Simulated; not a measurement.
# Cost against accuracy in the optics of Ti

Settings are changed, step by step, from a base run on Ti.

Method: DFT, PBE, plane-wave PAW, default files, scalar-relativistic, independent-particle optical response without local fields.

## (1) Starting point

The structure is hexagonal, space group P6_3/mmc (No. 194). The conventional cell has a = 2.950 Å, b = 2.950 Å, c = 4.680 Å, α = 90.00°, β = 90.00°, γ = 120.00°. Nearest to Ti lie 12 Ti at 2.89 to 2.95 Å.

## (2) Spectrum

With the density converged, the vertical transitions are summed over the zone.

File input.yaml:

```yaml
crystal:
  lattice:
    - [2.95, 0.0, 0.0]
    - [-1.475, 2.5547749412, 0.0]
    - [0.0, 0.0, 4.68]
  atoms:
    - { symbol: Ti, position: [0.6666666667, 0.3333333333, 0.75] }
    - { symbol: Ti, position: [0.3333333333, 0.6666666667, 0.25] }
kpoints:
  mp_grid: { grid: [11, 11, 6] }
scf:
  occupations: { method: fermi_dirac, width: 0.05 }
hamiltonian:
  xc: pbe
  pseudopotentials: { kind: paw }
output:
  optics:
    e_range: [0, 20]
    de: 0.05
    sigma: 0.15
    drude_damping: 0.1
    nscf_kmesh: { grid: [15, 15, 7] }
    bands: { spectra_wanted_up_to: 20 }
```

On the command line:

```
$ dft run input.yaml --threads 4 --pin off --max-ram 8192MiB --backend cpu --events-out ev --progress --plain --runs-dir out
```

Numbers of over 12 decimals in the logs are rounded to 6 here.

Log:

```text
[...]
Crystal: 2 atoms, lattice volume = 35.271 Å³
Basis set: ecut = 420 eV, 687 PW (Γ)
Bands: 16, of which v1, the nominal top of the filled ones, is band 12 counted from 1 (11 counted from 0)
[...]
Space group: P63/mmc (ITA 194), of the structure as read, at distance tolerance 3.3e-5 Å
k-points: 64 of 726
[...]
SCF 1 converged in 7 iterations: F = -4999.338293 eV  dr2 = 3.90e-13
[...]
SCF converged after 7 iterations
Free energy (F): -4999.338293 eV
[...]
Fermi energy:    13.146338 eV
[...]
(head of the table of spectra)
# intraband_term = drude
# n_periodic_directions = 3
# eps1_interband_at_0(xx yy zz xy xz yz) = 95.648520 95.648520 116.996041 -0.000000 -0.000000 0.000000
# eps1_interband_at_0_completed(xx yy zz) = 95.695425 95.695425 117.042508
# k_sum = mesh_cells
# eps2_relative_error = 0.0048
# drude_weight_relative_error = 0.0114
# eps1_interband_at_0_relative_error = 0.0159
# f_sum_interband_n_eff(xx yy zz) = 14.684788 14.684788 14.689932
# f_sum_interband_n_eff_momentum_only(xx yy zz) = 10.214179 10.214179 10.162453
# fermi_ev = 13.146642
# fermi_mp_grid = 15 15 7
# fermi_mp_shift = 0 0 0
# occupation_method = fermi_dirac
# smearing_width_ev = 5e-2
# drude_damping_ev = 1e-1
# drude_plasma_energy_squared_ev2(xx yy zz xy xz yz) = 14.158077 14.158077 14.621915 -0.000000 0.000000 0.000000
# drude_plasma_energy_ev(xx yy zz) = 3.762722 3.762722 3.823861
# f_sum_intraband_n_eff(xx yy zz) = 0.362168 0.362168 0.374033
# f_sum_n_eff(xx yy zz) = 15.046957 15.046957 15.063965 of n_electrons = 24.000000
```

Elapsed: 21 s, on 4 threads of Intel Xeon Platinum 8488C (Sapphire Rapids), shared host; peak memory 1.1 GiB; 81 s of CPU time.

Read-outs, printed or worked out from the files:

| Quantity | Value |
| --- | --- |
| main peak of the optical conductivity above 1 eV, first axis | 1.825 eV |
| centre of weight of the strongest loss peak in the window | 16.84 eV |
| Drude plasma energy, first axis | 3.763 eV |
| bands summed | 36 |
| spectra valid up to | 25.28 eV |
| program's estimate of the k-sum error in Im epsilon | 0.48 % |
| electrons in the f-sum | 15.05 |

The Im ε has structure finer than the step of the table below, so its rows give means over 0.5 eV, whole bins alone (the curve runs from 0.3 to 20 eV). Peaks (eV: height): E ∥ x or y 0.75: 45.3, 6.55: 7.61; E ∥ z 0.55: 119, 1.45: 60.4.

Table of Im ε by photon energy; means over each step:

```tsv
photon energy (eV)	E ∥ x or y	E ∥ z
1.0	41.5	49.4
1.5	35.6	49.5
2.0	33.0	20.4
2.5	20.8	17.9
3.0	16.2	18.9
3.5	15.9	17.0
4.0	14.4	13.4
4.5	6.32	6.99
5.0	3.13	3.54
5.5	2.24	2.56
6.0	3.03	4.00
6.5	6.39	5.79
7.0	3.55	2.46
7.5	2.40	1.30
8.0	1.12	0.906
8.5	0.758	1.50
9.0	1.90	2.45
9.5	2.76	2.34
10.0	2.95	1.94
10.5	2.67	2.10
11.0	2.20	2.43
11.5	1.70	1.68
12.0	1.32	1.17
12.5	1.09	0.844
13.0	1.08	0.629
13.5	1.01	0.709
14.0	0.841	0.787
14.5	0.742	0.752
15.0	0.661	0.682
15.5	0.584	0.794
16.0	0.516	0.587
16.5	0.433	0.418
17.0	0.375	0.355
17.5	0.331	0.330
18.0	0.314	0.299
18.5	0.281	0.242
19.0	0.272	0.207
19.5	0.239	0.194
```

## (3) Functional LDA

Another local or semilocal functional on the same cell shows how much of the result is the choice of functional.

This step: DFT, LDA, plane-wave PAW, default files, scalar-relativistic, independent-particle optical response without local fields.

Edit input.yaml of step 2 so:

```diff
@@ -13,3 +13,3 @@
 hamiltonian:
-  xc: pbe
+  xc: lda
   pseudopotentials: { kind: paw }
```

Log:

```text
[...]
Crystal: 2 atoms, lattice volume = 35.271 Å³
Basis set: ecut = 420 eV, 687 PW (Γ)
Bands: 16, of which v1, the nominal top of the filled ones, is band 12 counted from 1 (11 counted from 0)
[...]
k-points: 64 of 726
[...]
SCF 1 converged in 7 iterations: F = -4900.509176 eV  dr2 = 4.34e-13
[...]
SCF converged after 7 iterations
Free energy (F): -4900.509176 eV
[...]
Fermi energy:    12.829542 eV
[...]
(head of the table of spectra)
# intraband_term = drude
# n_periodic_directions = 3
[...]
# eps1_interband_at_0_completed(xx yy zz) = 104.431987 104.431987 124.708197
# k_sum = mesh_cells
# eps2_relative_error = 0.0008
# drude_weight_relative_error = 0.0025
# eps1_interband_at_0_relative_error = 0.0037
# f_sum_interband_n_eff(xx yy zz) = 14.639353 14.639353 14.651225
# f_sum_interband_n_eff_momentum_only(xx yy zz) = 10.243990 10.243990 10.198773
# fermi_ev = 12.827830
# fermi_mp_grid = 15 15 7
# fermi_mp_shift = 0 0 0
# occupation_method = fermi_dirac
# smearing_width_ev = 5e-2
# drude_damping_ev = 1e-1
[...]
# drude_plasma_energy_ev(xx yy zz) = 3.787420 3.787420 3.804375
# f_sum_intraband_n_eff(xx yy zz) = 0.366938 0.366938 0.370231
# f_sum_n_eff(xx yy zz) = 15.006292 15.006292 15.021455 of n_electrons = 24.000000
```

Wall time 39 s (4 threads); peak memory 1.1 GiB.

Read-outs, printed or worked out from the files:

* main peak of the optical conductivity above 1 eV, first axis: 1.791 eV
* centre of weight of the strongest loss peak in the window: 16.77 eV
* Drude plasma energy, first axis: 3.787 eV
* spectra valid up to: 25.22 eV
* program's estimate of the k-sum error in Im epsilon: 0.08 %
* electrons in the f-sum: 15.01

The Im ε, E ∥ x or y has structure finer than the step of the table below, so its rows give means over 1 eV, whole bins alone (the curve runs from 0.3 to 20 eV). Peaks (eV: height): base run 0.8: 45.3, 6.5: 7.61; functional LDA 0.7: 50.1.

The runs together, line E ∥ x or y. Im ε, E ∥ x or y against photon energy; means over each step:

```tsv
photon energy (eV)	base run	functional LDA
1	39.8	43.5
2	31.5	31.6
3	16.7	16.7
4	13.1	12.9
5	3.37	3.21
6	3.50	3.68
7	4.16	3.90
8	1.29	1.24
9	1.86	1.84
10	2.85	2.80
11	2.19	2.09
12	1.34	1.29
13	1.07	1.03
14	0.855	0.864
15	0.661	0.662
16	0.513	0.515
17	0.376	0.379
18	0.309	0.309
19	0.268	0.267
```

The conductivity's main peak above 1 eV goes from 1.83 to 1.79 eV, the Drude plasma energy along the first axis goes from 3.76 to 3.79 eV and the centre of weight of the strongest loss peak stays at 16.8 eV, at 1.8 times the base run's time.

## (4) Functional r2SCAN

The geometry of step 2 again, with the functional and the cutoff changed.

One rung up from the GGA: a meta-GGA.

This step: DFT, r2SCAN, plane-wave PAW, default files, scalar-relativistic, independent-particle optical response without local fields.

Edit input.yaml of step 3 so:

```diff
@@ -13,3 +13,3 @@
 hamiltonian:
-  xc: lda
+  xc: r2scan
   pseudopotentials: { kind: paw }
```

Total energies of two functionals don't compare. The cutoff isn't typed and follows the default for these files.

Log:

```text
[...]
Crystal: 2 atoms, lattice volume = 35.271 Å³
Basis set: ecut = 500 eV, 929 PW (Γ), exchange–correlation on 96×96×144 points (64 copies of the dense FFT grid, shifted against one another)
Bands: 16, of which v1, the nominal top of the filled ones, is band 12 counted from 1 (11 counted from 0)
[...]
k-points: 64 of 726
[...]
SCF 1 converged in 8 iterations: F = -5008.741070 eV  dr2 = 2.10e-12
[...]
SCF converged after 8 iterations
Free energy (F): -5008.741070 eV
[...]
Fermi energy:    13.172705 eV
[...]
(head of the table of spectra)
# intraband_term = drude
# n_periodic_directions = 3
[...]
# eps1_interband_at_0_completed(xx yy zz) = 76.237601 76.237601 96.028749
# k_sum = mesh_cells
# eps2_relative_error = 0.0054
# drude_weight_relative_error = 0.0063
# eps1_interband_at_0_relative_error = 0.0192
# f_sum_interband_n_eff(xx yy zz) = 15.431207 15.431207 15.414755
# f_sum_interband_n_eff_momentum_only(xx yy zz) = 9.793133 9.793133 9.731917
# fermi_ev = 13.175930
# fermi_mp_grid = 15 15 7
# fermi_mp_shift = 0 0 0
# occupation_method = fermi_dirac
# smearing_width_ev = 5e-2
# drude_damping_ev = 1e-1
[...]
# drude_plasma_energy_ev(xx yy zz) = 3.792701 3.792701 3.969040
# f_sum_intraband_n_eff(xx yy zz) = 0.367962 0.367962 0.402974
# f_sum_n_eff(xx yy zz) = 15.799169 15.799169 15.817728 of n_electrons = 24.000000
```

Wall time 31 s (4 threads); peak memory 1.3 GiB; 1.9 min of CPU time.

Numbers from this step:

```
main peak of the optical conductivity above 1 eV, first axis : 1.995 eV
Drude plasma energy, first axis                              : 3.793 eV
spectra valid up to                                          : 26.82 eV
program's estimate of the k-sum error in Im epsilon          : 0.54 %
electrons in the f-sum                                       : 15.80
```

The Im ε, E ∥ x or y has structure finer than the step of the table below, so its rows give means over 1 eV, whole bins alone (the curve runs from 0.3 to 20 eV). Peaks (eV: height): base run 0.8: 45.3, 6.5: 7.61; functional r2SCAN 0.8: 34.5, 1.9: 35.5, 7.0: 7.53.

The runs together, line E ∥ x or y. The Im ε, E ∥ x or y by photon energy; means over each step:

```tsv
photon energy (eV)	base run	functional r2SCAN
1	39.8	30.9
2	31.5	30.3
3	16.7	16.8
4	13.1	14.3
5	3.37	5.01
6	3.50	2.36
7	4.16	5.17
8	1.29	2.07
9	1.86	0.921
10	2.85	2.68
11	2.19	2.78
12	1.34	1.85
13	1.07	1.17
14	0.855	1.01
15	0.661	0.743
16	0.513	0.603
17	0.376	0.465
18	0.309	0.349
19	0.268	0.294
```

The conductivity's main peak above 1 eV goes from 1.83 to 1.99 eV and the Drude plasma energy along the first axis goes from 3.76 to 3.79 eV, at 1.4 times the base run's time.

## (5) The ladder

Times are for 4 threads of Intel Xeon Platinum 8488C (Sapphire Rapids), shared host. The runs compared:

```tsv
no.	run	main peak of the optical conductivity above 1 eV, first axis (eV)	Drude plasma energy, first axis (eV)	time	memory (GiB)
1	spectrum	1.825	3.763	21 s	1.1
2	functional LDA	1.791	3.787	39 s	1.1
3	functional r2SCAN	1.995	3.793	31 s	1.3
```

## (6) Outcome

```yaml
main_peak_of_the_optical_conductivity_above_1_ev_first_axis: 1.83 eV
drude_plasma_energy_first_axis: 3.76 eV
centre_of_weight_of_the_strongest_loss_peak_in_the_window_first_axis: 16.8 eV
```

The Drude plasma energy along the first axis changes by under 1 % in “functional r2SCAN” and “functional LDA”. Along x the bare Drude plasma energy is 3.8 eV; Re ε first rises through zero at 0.50 eV, far lower, because interband transitions screen the carriers. Im ε is 36 there, so the loss peak at that energy is weak. In the base run ε includes the program's bounded estimate of what the bands above those summed add. The carriers' damping of 0.1 eV is typed, not computed; at 0.8 eV the carriers give 6 % of Im ε along the first axis; the rest comes from the sum over bands, which at low energy also holds close bands and the noise of the mesh. The Fermi-Dirac width of 0.05 eV acts as an electron temperature of 580 K in the carriers' term.

[Logs are printed without paths, hosts, clocks, repeated set-up lines and the standing remarks that a program may print on its own settings, such as how far it seeks lower states.]

[Hosts, paths, dates, database ids (printed as entryN), source tags and the programs' standing remarks are cut or masked in the printed files.]
